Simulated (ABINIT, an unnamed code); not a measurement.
# Re (Rhenium): vibrational entropy S against temperature, fitted and tested on a withheld row

System: Re (Rhenium), 2 Re in the cell, space group P6_3/mmc. Cell as run: a = 2.774, b = 2.774, c = 4.488 Å, angles 90.0, 90.0, 120.0°, 2 atoms.

Method: DFT PBE, scalar-relativistic, plane waves, PseudoDojo norm-conserving pseudopotentials (ABINIT 10.8.3). Settings shared by all rows: cutoff 30 Ha, 12×12×6 k-mesh, nonlocal form Legendre, Gaussian occupations, smearing width 0.01 Ha, 3×3×2 q-mesh, DOS mesh 19×19×10. The base run prints -0.33 GPa, mostly the error of a finite basis; the relaxation, with a smoothed and higher cutoff, had brought the cell to rest. These are harmonic frequencies at zero temperature: anharmonic shifts and linewidths and thermal expansion are left out. Spin-orbit coupling is left out, which can matter for the heavy elements here. Electron-phonon sums were run after this but are left out, since no second program bore their λ out within 30 %; a λ that a log prints is not taken as a result. The q mesh stands for a supercell only 8.3 Å across, so branches between the solved wavevectors are rough. The cutoff lies under the value recommended for these files.

Harmonic thermodynamic functions per atom, summed over the density of states scaled to three modes an atom; melting is ignored.

Computed values, one withheld:

| temperature (K) | vibrational entropy S (J/mol-atom/K) |
| --- | --- |
| 0 | 0.00 |
| 50 | 3.63 |
| 100 | 13.30 |
| 200 | 27.93 |
| 300 | 37.50 |
| 400 | ? |
| 500 | 49.96 |
| 600 | 54.46 |
| 700 | 58.27 |
| 800 | 61.58 |
| 900 | 64.51 |
| 1000 | 67.12 |

**Question.** Choose a law, fit it, and give the withheld vibrational entropy S (temperature = 400 K).

**Law.** At high temperature the harmonic entropy is S = 3R [ln(T/θ₀) + 1] + b/T², with kθ₀ the geometric mean of ħω, so S − 3R ln T is a straight line in 1/T² (3R = 24.943 J/(mol K), T in K). Only rows from 300 K up are used. In symbols, S − 3R ln T = c0 + c1 (10⁴/T²), with vibrational entropy S in J/mol-atom/K.

**Fit.** Least squares on 7 rows: the means are 0.0338953 for 10⁴/T² and -105.081 for S − 3R ln T; the sums about the means are Sxx = 0.00758787 and Sxy = 0.0305481. So c1 = Sxy/Sxx = 4.0259 and c0 = -105.081 − c1 × 0.0338953 = -105.218.

| temperature (K) | 10⁴/T² | S − 3R ln T | computed | fit | computed − fit |
| --- | --- | --- | --- | --- | --- |
| 300 | 0.11111 | -104.7717 | 37.50 | 37.501 | -0.001 |
| 500 | 0.04 | -105.0535 | 49.96 | 49.956 | 0.004 |
| 600 | 0.027778 | -105.1012 | 54.46 | 54.455 | 0.005 |
| 700 | 0.020408 | -105.1362 | 58.27 | 58.270 | 0.000 |
| 800 | 0.015625 | -105.1569 | 61.58 | 61.582 | -0.002 |
| 900 | 0.012346 | -105.1649 | 64.51 | 64.507 | 0.003 |
| 1000 | 0.01 | -105.1829 | 67.12 | 67.125 | -0.005 |

The intercept is 3R (1 − ln θ₀), so θ₀ = exp(1 − c0/3R) = 185 K, or 128 cm⁻¹.

**Prediction.** At temperature = 400 K, 10⁴/T² = 0.0625, the fit gives S − 3R ln T = -104.9664, so the law predicts 44.481 J/mol-atom/K. The computed value is 44.48 J/mol-atom/K, within one unit of its last digit of the prediction. The row lies between fitted rows, so this is an interpolation.

Wall times in the study that this comes from, which may hold more runs than are used here (ABINIT, PBE, Re, 2 atoms, k-mesh 12×12×6, cutoff 30 Ha), on shared hosts:

| run | q-mesh | hardware | wall time |
| --- | --- | --- | --- |
| single point | – | 16 MPI ranks of Arm Neoverse V1 | 10 s |
| phonons by linear response | 3×3×2 | 16 MPI ranks of Arm Neoverse V1 | 15 min |
| phonon density of states | 3×3×2 | 1 thread of Arm Neoverse V1 | 0.63 s |

Each time is that of one step. Some steps read the files of earlier runs, which need not all be listed here.

[Hosts, paths, dates, database ids (printed as entryN), source tags and the programs' standing remarks are cut or masked in the printed files.]
